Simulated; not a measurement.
# Nb3CrS6: parallel and opposed starts

A self-consistent run ends on one state, which hangs on the start. Several orders of Nb3CrS6 are therefore started and their energies compared.

Calculated with an electronic-structure code; PBEsol with U = 3.5 eV on Cr d; plane-wave spin-polarised DFT, collinear, default PAW files, self-consistent single point.

Experimental background.

“Comparative Electronic Structures of the Chiral Helimagnets Cr1/3NbS2 and Cr1/3TaS2” (2023, arxiv:2305.08829) quotes from earlier work for CrNb3S6, sqrt3 x sqrt3 Cr-intercalated 2H-NbS2 (bulk crystal, 4.2 K): moment (saturation moment per Cr, earlier report) 2.9 μB [literature value from another sample, Cr content only approximately 1/3; other reports in …].

Report form: the programs' logs are mostly left out.

### 1. Starting point

It takes space group P6_322 (No. 182, hexagonal). Conventional cell: a = 5.804 Å, b = 5.804 Å, c = 12.221 Å, α = 90.00°, β = 90.00°, γ = 120.00°. Nb has 6 S at 2.50 Å nearest. Nb has 6 S at 2.48 to 2.51 Å nearest. Cr has 6 S at 2.42 Å nearest. S has 1 Cr at 2.42 Å and 3 Nb at 2.48 to 2.51 Å nearest. Farther neighbours and most contacts between anions are not listed.

### 2. Start 1: ferro ++

The density is converged from the given moments; the state reached depends on that start.

All moments start parallel, the simplest order.

Contents of input.yaml:

```yaml
crystal:
  lattice:
    - [5.8043154762, 0.0, 0.0]
    - [-2.9021577381, 5.026684654, 0.0]
    - [0.0, 0.0, 12.22120952]
  atoms:
    - { symbol: Nb, position: [0.0, 0.0, 0.0] }
    - { symbol: Nb, position: [0.0, 0.0, 0.5] }
    - { symbol: Nb, position: [0.66666667, 0.33333333, 0.4964633] }
    - { symbol: Nb, position: [0.33333333, 0.66666667, 0.5035367] }
    - { symbol: Nb, position: [0.33333333, 0.66666667, 0.9964633] }
    - { symbol: Nb, position: [0.66666667, 0.33333333, 0.0035367] }
    - { symbol: Cr, position: [0.66666667, 0.33333333, 0.75], spin: 3.0 }
    - { symbol: Cr, position: [0.33333333, 0.66666667, 0.25], spin: 3.0 }
    - { symbol: S, position: [0.33481495, 0.00337182, 0.87072733] }
    - { symbol: S, position: [0.99662818, 0.33144313, 0.87072733] }
    - { symbol: S, position: [0.66855687, 0.66518505, 0.87072733] }
    - { symbol: S, position: [0.33144313, 0.99662818, 0.12927267] }
    - { symbol: S, position: [0.66518505, 0.66855687, 0.12927267] }
    - { symbol: S, position: [0.00337182, 0.33481495, 0.12927267] }
    - { symbol: S, position: [0.66518505, 0.99662818, 0.37072733] }
    - { symbol: S, position: [0.00337182, 0.66855687, 0.37072733] }
    - { symbol: S, position: [0.33144313, 0.33481495, 0.37072733] }
    - { symbol: S, position: [0.66855687, 0.00337182, 0.62927267] }
    - { symbol: S, position: [0.33481495, 0.33144313, 0.62927267] }
    - { symbol: S, position: [0.99662818, 0.66518505, 0.62927267] }
magnetization:
  spin_polarized: true
kpoints:
  mp_grid: { grid: [6, 6, 2] }
hamiltonian:
  xc: pbesol
  hubbard:
    sites: [{ species: Cr, l: d, u_eff: 3.5 }]
    projectors: ortho-atomic
scf:
  occupations: { method: fermi_dirac, width: 0.02 }
checkpoint:
  write: ground.run
  compress: false
  write_wavefunctions: false
  write_every: 100000
```

The run is started by

```console
> dft run input.yaml --threads 32 --pin off --max-ram 92160MiB --backend cuda --events-out ev --progress --plain --runs-dir out --max-vram 78GiB
```

It took 2.8 s on 1 × NVIDIA GB200 with 32 threads of Arm Neoverse V2, shared host; peak memory 1.2 GiB; 17 s of CPU time.

Site moment by atom:

```csv
atom,site moment (μB)
Nb1,-0.03
Nb2,-0.03
Nb3,-0.08
Nb4,-0.08
Nb5,-0.08
Nb6,-0.08
Cr7,3.14
Cr8,3.14
S9,-0.03
S10,-0.03
S11,-0.03
S12,-0.03
S13,-0.03
S14,-0.03
S15,-0.03
S16,-0.03
S17,-0.03
S18,-0.03
S19,-0.03
S20,-0.03
```

The run ends ferromagnetic, with moments up to 3.14 μB.

### 3. Run 2 (antiferro q=(0,1/2,0) +−+−)

Wavevectors q are in fractions of the reciprocal vectors of the first cell as typed.

Opposed moments come next; the k mesh has the same density, so that energies compare.

To compare like with like, the orbital state of the lowest run so far is carried over.

The cell is doubled to 40 atoms to hold this order.

Contents of input.yaml:

```yaml
crystal:
  lattice:
    - [5.8043154762, 0.0, 0.0]
    - [-5.8043154762, 10.053369308, 0.0]
    - [0.0, 0.0, 12.22120952]
  atoms:
    - { symbol: Nb, position: [0.0, 0.0, 0.0] }
    - { symbol: Nb, position: [0.0, 0.5, 0.0] }
    - { symbol: Nb, position: [0.0, 0.0, 0.5] }
    - { symbol: Nb, position: [0.0, 0.5, 0.5] }
    - { symbol: Nb, position: [0.66666667, 0.166666665, 0.4964633] }
    - { symbol: Nb, position: [0.66666667, 0.666666665, 0.4964633] }
    - { symbol: Nb, position: [0.33333333, 0.333333335, 0.5035367] }
    - { symbol: Nb, position: [0.33333333, 0.833333335, 0.5035367] }
[... 28 atom lines left out ...]
    - { symbol: S, position: [0.33481495, 0.165721565, 0.62927267] }
    - { symbol: S, position: [0.33481495, 0.665721565, 0.62927267] }
    - { symbol: S, position: [0.99662818, 0.332592525, 0.62927267] }
    - { symbol: S, position: [0.99662818, 0.832592525, 0.62927267] }
magnetization:
  spin_polarized: true
kpoints:
  mp_grid: { grid: [6, 3, 2] }
hamiltonian:
  xc: pbesol
  hubbard:
    occupation_matrices:
      a6_more:
        matrix:
          - [0.9676, 0.0, 0.0, 0.0, 0.0]
          - [0.0, 0.7405, 0.0, 0.1651, 0.0]
          - [0.0, 0.0, 0.7405, 0.0, -0.1651]
          - [0.0, 0.1651, 0.0, 0.867, 0.0]
          - [0.0, 0.0, -0.1651, 0.0, 0.867]
      a6_less:
        matrix:
          - [0.1319, 0.0, 0.0, 0.0, 0.0]
          - [0.0, 0.1529, 0.0, -0.0744, 0.0]
          - [0.0, 0.0, 0.1529, 0.0, 0.0744]
          - [0.0, -0.0744, 0.0, 0.0937, 0.0]
          - [0.0, 0.0, 0.0744, 0.0, 0.0937]
      a7_more:
        matrix:
          - [0.9676, 0.0, 0.0, 0.0, 0.0]
          - [0.0, 0.7405, 0.0, -0.1651, 0.0]
          - [0.0, 0.0, 0.7405, 0.0, 0.1651]
          - [0.0, -0.1651, 0.0, 0.867, 0.0]
          - [0.0, 0.0, 0.1651, 0.0, 0.867]
      a7_less:
        matrix:
          - [0.1319, 0.0, 0.0, 0.0, 0.0]
          - [0.0, 0.1529, 0.0, 0.0744, 0.0]
          - [0.0, 0.0, 0.1529, 0.0, -0.0744]
          - [0.0, 0.0744, 0.0, 0.0937, 0.0]
          - [0.0, 0.0, -0.0744, 0.0, 0.0937]
    sites:
      - { site: 12, l: d, u_eff: 3.5, starting_ns: [{ spin: up, occupation_matrix: a6_more }, { spin: down, occupation_matrix: a6_less }] }
      - { site: 13, l: d, u_eff: 3.5, starting_ns: [{ spin: up, occupation_matrix: a6_less }, { spin: down, occupation_matrix: a6_more }] }
      - { site: 14, l: d, u_eff: 3.5, starting_ns: [{ spin: up, occupation_matrix: a7_more }, { spin: down, occupation_matrix: a7_less }] }
      - { site: 15, l: d, u_eff: 3.5, starting_ns: [{ spin: up, occupation_matrix: a7_less }, { spin: down, occupation_matrix: a7_more }] }
    projectors: ortho-atomic
scf:
  occupations: { method: fermi_dirac, width: 0.02 }
  lower_state_search: "off"
checkpoint:
  write: ground.run
  compress: false
  write_wavefunctions: false
  write_every: 100000
```

It took 5.2 s on 1 × NVIDIA GB200 with 32 threads; peak memory 1.9 GiB; 33 s of CPU time.

Site moment by element, in μB:

```csv
element,atoms,mean,spread (r.m.s.),least,largest
Nb,12,0.00,0.00,0.00,0.00
Cr,4,0.00,3.13,-3.13,3.13
S,24,0.00,0.03,-0.03,0.03
```

The atoms farthest from the mean of their element:

```csv
atom,"x, y, z (Å)",site moment (μB)
Cr16,"-2.90, 8.38, 3.06",-3.13
Cr15,"0.00, 3.35, 3.06",3.13
Cr14,"0.00, 6.70, 9.17",-3.13
Cr13,"2.90, 1.68, 9.17",3.13
S20,"1.92, 6.69, 10.64",0.03
S25,"1.92, 3.36, 1.58",-0.03
S26,"-0.98, 8.39, 1.58",0.03
S32,"-4.82, 8.39, 4.53",0.03
```

The run ends antiferromagnetic, with moments up to 3.13 μB, 3.56 meV an atom above the first run in free energy.

### 4. Energies of the orders

Lowest of the starts tried; no proof of the ground state. Ranking, by row:

```csv
typed order,final state,order kept,energy over the lowest (meV an atom),energy (meV a magnetic atom),largest moment (μB),net moment (μB a cell),atoms
ferro ++,ferromagnetic,yes,0,0,3.14,6.167,20
"antiferro q=(0,1/2,0) +-+-",antiferromagnetic,yes,3.559,35.59,3.127,0,40
```

### 5. Outcome

* lowest state found: ferromagnetic (typed ferro ++)
* largest site moment in that state: 3.14 μB
* net moment a cell in that state: 6.17 μB
* next state: antiferromagnetic, 35.6 meV a magnetic atom higher

Of the runs that finished, the ferromagnetic state from the start «ferro ++» lies lowest, with moments up to 3.14 μB, 36 meV a magnetic atom below the next, an antiferromagnetic state. The moments on Cr change by no more than 1 % between the orders, so they keep their size.

To bear in mind: Only free energies at a smearing of 0.02 eV are compared; with states at the Fermi level the differences shift at zero width. Only the starts of this study were tried, which is no proof of the ground state: further patterns and wavevectors are not in the ranking. Computed site moments are spin alone, and a bulk measurement is set against the net moment of the parallel state; measured ones hold the orbital part as well. The cell is a computed entry of a database, at its computed volume; whether it is the phase that this substance takes at low temperature was not checked, so the results belong to this structure alone. This state has no gap, for one spin at least. Whether the real crystal is a metal was not checked: correlation or a distortion that this level or cell lacks can open a gap in such compounds, and a U can create order in a metal.

Computed beside measured:

```
                                     quantity  measured  PBEsol with U = 3.5 eV on Cr d
moment (net of the parallel state, a Cr) (μB)       2.9                   3.08 (+6.3 %)
```

Measured values from arxiv:2305.08829 (2023).

**Verdict.** The moment is off by +6.3 %. No cell relaxation is part of this session.

[Logs and program files are shortened in this print: banners, set-up blocks, solver, clock and traceback lines can be left out without a mark of their own.]

[Logs are printed without paths, hosts, clocks, repeated set-up lines and the standing remarks that a program may print on its own settings, such as how far it seeks lower states.]

[Hosts, paths, dates, database ids (printed as entryN), source tags and the programs' standing remarks are cut or masked in the printed files.]

[Where a cell is said to come from a database of computed structures, the database is the Materials Project.]
